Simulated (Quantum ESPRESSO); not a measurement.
# k·p constants L, M, N and [110] hole masses of the valence-band top in rock-salt MgS

## What is wanted

A model of holes in rock-salt MgS, whether for a thin film, a shallow acceptor or a photoemission experiment, needs the valence band in every direction. Band calculations usually supply masses along [100] and [111] only. This memo converts those masses into the three constants of the k·p matrix without spin-orbit coupling, and from them obtains the masses along [110].

## The matrix at the valence-band top

For a Bloch state $e^{i\mathbf k\cdot\mathbf r}u$, the periodic part obeys

$$\left[H_0+\frac{\hbar}{m_0}\mathbf k\cdot\mathbf p+\frac{\hbar^2k^2}{2m_0}\right]u=E\,u .$$

At Γ the top level, at energy $E_v$, consists of three degenerate states $x,y,z$ that transform like p orbitals. They are odd under inversion and so is $\mathbf p$, so $\mathbf k\cdot\mathbf p$ has no matrix elements among them. The first contribution is of second order, through the other states $n$ at Γ. Terms beyond $k^2$ are dropped here. With hole energy counted downward from $E_v$ and in units of $\hbar^2/2m_0$,

$$H_{ab}=-k^2\delta_{ab}+\frac{2}{m_0}\sum_{n}\sum_{ij}k_ik_j\frac{\langle a|p_i|n\rangle\langle n|p_j|b\rangle}{E_n-E_v}.$$

The mirror $x\to-x$ and its partners remove every term in which a coordinate label appears an odd number of times. The cubic rotations make the remaining terms equal among the axes. What is left is

$$H_{xx}=Lk_x^2+M(k_y^2+k_z^2),\qquad H_{xy}=Nk_xk_y,$$

and the same with the labels permuted, where

$$L=-1+\frac2{m_0}\sum_n\frac{|\langle x|p_x|n\rangle|^2}{E_n-E_v},\qquad M=-1+\frac2{m_0}\sum_n\frac{|\langle x|p_y|n\rangle|^2}{E_n-E_v},$$

$$N=\frac2{m_0}\sum_n\frac{\langle x|p_x|n\rangle\langle n|p_y|y\rangle+\langle x|p_y|n\rangle\langle n|p_x|y\rangle}{E_n-E_v}.$$

Nonlocal pseudopotentials add terms to these sums, but the form of the matrix follows from symmetry and is unchanged.

Each eigenvalue divided by $k^2$ is an inverse mass $m_0/m$.

- **[100]:** the matrix is diagonal, with $L, M, M$.
- **[111]:** every $k_i^2=k^2/3$, so the diagonal elements are $(L+2M)/3$ and the others $N/3$. The vector $(1,1,1)$ gives $(L+2M+2N)/3$. The two vectors across it give $(L+2M-N)/3$.
- **[110]:** $k_x^2=k_y^2=k^2/2$. The vectors $(1,1,0)$, $(1,-1,0)$ and $(0,0,1)$ give $(L+M+N)/2$, $(L+M-N)/2$ and $M$.

The sum of the three inverse masses is $L+2M$ in every direction.

## Input masses

The masses are curvatures of PBE bands, taken by central differences close to Γ. The cell is the measured one, held fixed; the starting structure came from the Crystallography Open Database.

| quantity | symbol | value | unit | origin |
| --- | --- | --- | --- | --- |
| hole mass along [100], single band | $m_s^{100}$ | 0.252 | m₀ | computed [1] |
| hole mass along [100], twofold band | $m_d^{100}$ | 0.955 | m₀ | computed [1] |
| hole mass along [111], single band | $m_s^{111}$ | 0.191 | m₀ | computed [1] |
| hole mass along [111], twofold band | $m_d^{111}$ | 2.40 | m₀ | computed [1] |
| fundamental gap, indirect, from the Γ point to the X point (context) | $E_g$ | 2.79 | eV | computed [1] |

[1] Computed: Quantum ESPRESSO 7.5, DFT PBE, scalar-relativistic, plane waves, PseudoDojo norm-conserving pseudopotentials, table sr-pbe-0.4.1-standard.

The gap is context and enters no step. The s-like conduction state that makes the single band light lies at Γ, higher than the minimum at X.

## Working the constants

From the two masses along [100],

$$L=\frac{m_0}{m_s^{100}}=\frac1{0.252}=3.968,\qquad M=\frac{m_0}{m_d^{100}}=\frac1{0.955}=1.047 .$$

The two inverse masses along [111] differ by exactly $N$:

$$N=\frac{m_0}{m_s^{111}}-\frac{m_0}{m_d^{111}}=\frac1{0.191}-\frac1{2.40}=4.819 .$$

Four masses fix three constants, so one check remains:

$$\mathrm{tr}_{100}=3.968+2\times1.047=6.062,\qquad \mathrm{tr}_{111}=\frac1{0.191}+\frac2{2.40}=6.069 .$$

They agree within the rounding of the masses. An error of 3 % in $m_d^{100}$ alone would have shifted the first trace by about 0.06.

## Masses along [110]

$$\frac{m_0}{m_a}=\frac{3.968+1.047+4.819}{2}=4.917,\qquad m_a=\frac{m_0}{4.917}=0.203\,m_0,$$

$$\frac{m_0}{m_b}=\frac{3.968+1.047-4.819}{2}=0.0980,\qquad \frac{m_0}{m_c}=M=1.047 .$$

Here $a$, $b$ and $c$ are the states $(1,1,0)$, $(1,-1,0)$ and $(0,0,1)$. The mass $m_c$ equals $m_d^{100}$, 0.955 $m_0$, and $m_b$ is roughly 10 $m_0$.

## Constants for holes close to the band edge

Spin-orbit coupling splits the level into a fourfold upper and a twofold lower one. Close to the edge the fourfold level, with $J=3/2$, stands alone. For $\mathbf k$ along [100] or [111], take the spin axis along $\mathbf k$, and let $l$ and $t$ be the inverse masses of the single and the twofold band. The states with $m_J=\pm3/2$ contain only transverse orbitals and have inverse mass $t$. Those with $m_J=\pm1/2$ are two-thirds longitudinal and have $(2l+t)/3$.

The Luttinger constants are defined by setting these equal to $\gamma_1-2\gamma_i$ and $\gamma_1+2\gamma_i$, with $i=2$ for [100] and $i=3$ for [111]. Hence $\gamma_1=(l+2t)/3$ and $\gamma_i=(l-t)/6$. If the splitting leaves $L$, $M$ and $N$ unchanged,

$$\gamma_1=\frac{L+2M}{3}=\frac{3.968+2\times1.047}{3}=2.02,$$

$$\gamma_2=\frac{L-M}{6}=\frac{3.968-1.047}{6}=0.487,\qquad \gamma_3=\frac N6=\frac{4.819}{6}=0.803 .$$

## Comparison and doubt

The reference values are inverse curvature masses of the computed bands along [110], which were not used in the fit.

| quantity | this estimate | held against | unit | estimate less reference |
| --- | --- | --- | --- | --- |
| inverse mass along [110], state (1,−1,0) | 0.0980 | 0.101 (a) | – | −0.0030 (−3.0 %) |
| inverse mass along [110], state (0,0,1) | 1.047 | 1.05 (a) | – | −0.0030 (−0.3 %) |
| inverse mass along [110], state (1,1,0) | 4.917 | 4.93 (a) | – | −0.013 (−0.3 %) |

(a) Full calculation, as in [1].

All three agree within rounding. For the heavy band this holds despite the 3 % difference: half a unit in the last digit of $m_s^{111}$ alone moves $m_0/m_b$ by about 0.007. Since symmetry dictates the matrix to order $k^2$, the agreement confirms the numerical curvatures and the matching of the bands. It says nothing about the error of PBE, because both sides rest on the same bands.

That error is the larger doubt. PBE usually makes gaps and light masses too small; an upward allowance of roughly 10 to 30 % on the light masses is a judgement, not a result shown here.

The heavy mass $m_b$ is less secure still. An s-like state adds equally to $L$ and $N$ and nothing to $M$, so it cancels from $L+M-N$. What remains is the free-electron term, $-1$, against couplings to other states that sum to about 1.1. If those couplings were one tenth weaker, the curvature would pass through zero. The safe statement is that this band is nearly flat close to Γ.

## Answer and use

The constants are $L=3.968$, $M=1.047$ and $N=4.819$, in units of $\hbar^2/2m_0$. Along [110] they give one light band of 0.203 $m_0$, one of 0.955 $m_0$ and one very heavy band.

The spinless masses apply at hole energies well above the spin-orbit splitting, which a scalar-relativistic calculation does not contain. Thermal holes at room temperature, with energies of a few hundredths of an electronvolt, need not lie above it. A device model should therefore put $L$, $M$ and $N$ into the six-band matrix together with the splitting, and keep the $\gamma$ set for holes close to the edge.

In a film of thickness $d$ with hard walls, the lowest level of each band has $k=\pi/d$ across the film, so its confinement energy is proportional to $m_0/m$. A light mass one fifth too small makes that energy one quarter too large. This is tolerable for choosing a thickness, but not for assigning closely spaced optical lines. No design should depend on the value of $m_b$.

A better set would come from a hybrid-functional or GW calculation with spin-orbit coupling, or from angle-resolved photoemission along [100] and [111], with [110] as the check. For transport, the coupling of holes to polar lattice vibrations must be added, since it raises the masses above these fixed-lattice values.

Measured cost of this study's runs, whether or not they are used above (Quantum ESPRESSO's pw.x, PBE, MgS, 2 atoms, cutoff 84 Ry), all on 4 MPI ranks of Arm Neoverse V1, shared host:

| run | k-mesh | wall time |
| --- | --- | --- |
| SCF | 8×8×8 | 6.8 s |
| bands at fixed density | – | 24 s |

Each time is that of one step. Some steps read the files of earlier runs, which need not all be listed here.
